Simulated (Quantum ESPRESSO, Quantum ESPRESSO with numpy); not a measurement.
# CdBr2: electron mobility, acoustic against temperature, fitted and tested on a withheld row

The database entry behind the starting cell has ideal inner coordinates that were not refined, so it need not match the best structure at ambient conditions.

System: CdBr2, 1 Cd and 2 Br in the cell, space group R-3m. Cell as run: a = 6.501, b = 6.501, c = 6.501 Å, angles 35.1, 35.1, 35.1°, 3 atoms. From the study “CdBr2: polar coupling, polarons and model mobilities”.

Method: DFT LDA, scalar-relativistic, plane waves, GBRV ultrasoft pseudopotentials (Quantum ESPRESSO 7.5). Settings shared by all rows: cutoff 40 Ry, fixed occupations. The continuum model cannot tell whether a carrier traps itself on a few atoms, as holes do in many halides and oxides. Two models stand side by side: the polaron model dresses the carrier and counts polar modes alone, while the relaxation-time model keeps the bare mass and adds acoustic and impurity scattering, so their mobilities need not agree. Hellwarth's formula also reads low where kT is well under the phonon energy, by about 3kT/2ħω. These are closed-form models on parabolic, isotropic bands, good for trends.

Models at n = N_ionised = 1e16 cm^-3; no intervalley or optical deformation scattering.

Computed values, one withheld:

```csv
temperature (K),"electron mobility, acoustic (cm²/Vs)"
100,115000
150,62600
200,40700
300,?
400,14400
500,10300
700,6220
```

Q: Choose a law, fit it, and give the withheld electron mobility, acoustic (temperature = 300 K).

**Law.** Phonon-limited mobilities often follow a power of the temperature over a limited range, a straight line of ln μ against ln T. Only rows from 200 K up are used. In symbols, ln μ = c0 + c1 ln T, with electron mobility, acoustic in cm²/Vs.

**Fit.** Least squares on 4 rows: the means are 6.01388 for ln T and 9.5411 for ln μ; the sums about the means are Sxx = 0.841449 and Sxy = -1.26175. So c1 = Sxy/Sxx = -1.4995 and c0 = 9.5411 − c1 × 6.01388 = 18.559.

```csv
temperature (K),ln T,ln μ,computed,fit,computed − fit
200,5.2983,10.6140,40700,40708.8,-8.8
400,5.9915,9.5750,14400,14396.6,3.4
500,6.2146,9.2399,10300,10303.2,-3.2
700,6.5511,8.7355,6220,6220.6,-0.6
```

The exponent is c1 = -1.5, so μ goes as T^-1.5 over this range. This recovers the T^(−3/2) law that the deformation-potential formula has built in.

**Prediction.** At temperature = 300 K, ln T = 5.7038, the fit gives ln μ = 10.0062, so the law predicts 22162.4 cm²/Vs. The computed value is 22200 cm²/Vs, 37.6 above the prediction (0.2 % of it). The row lies between fitted rows, so this is an interpolation.

Measured cost of this study's runs, whether or not they are used above (LDA, CdBr2, 3 atoms, cutoff 40 Ry), on shared hosts:

| program | run | k-mesh | dense mesh | hardware | runs | wall time |
| --- | --- | --- | --- | --- | --- | --- |
| Quantum ESPRESSO's pw.x | SCF | 6×6×6 | – | 4 MPI ranks of Intel Xeon Platinum 8488C (Sapphire Rapids) | 2 | 12 to 13 s each |
| Quantum ESPRESSO's pw.x | cell relaxation | 6×6×6 | – | 4 MPI ranks of Intel Xeon Platinum 8488C (Sapphire Rapids) | 1 | 2.5 min |
| Quantum ESPRESSO's pw.x | states at fixed density | 12×12×12 | 12×12×12 | 4 MPI ranks of Intel Xeon Platinum 8488C (Sapphire Rapids) | 1 | 51 s |
| Quantum ESPRESSO's pw.x | bands at fixed density | – | – | 4 MPI ranks of Intel Xeon Platinum 8488C (Sapphire Rapids) | 10 | 3.5 to 56 s each |
| Quantum ESPRESSO's pw.x | relaxation of atoms | 6×6×6 | – | 4 MPI ranks of Intel Xeon Platinum 8488C (Sapphire Rapids) | 6 | 38 s to 1.7 min each |
| Quantum ESPRESSO's ph.x | phonons by linear response | 6×6×6 | – | 4 MPI ranks of Intel Xeon Platinum 8488C (Sapphire Rapids) | 1 | 4.7 min |
| Quantum ESPRESSO's dynmat.x | zone-centre modes, IR and Raman | 6×6×6 | – | 1 thread of Intel Xeon Platinum 8488C (Sapphire Rapids) | 3 | 0.66 to 0.67 s each |

Each time is that of one step. Some steps read the files of earlier runs, which need not all be listed here.

[Launcher and loader lines and one remark on files are left out of these logs.]

[Logs are printed without paths, hosts, clocks, repeated set-up lines and the standing remarks that a program may print on its own settings, such as how far it seeks lower states.]

[Hosts, paths, dates, database ids (printed as entryN), source tags and the programs' standing remarks are cut or masked in the printed files.]
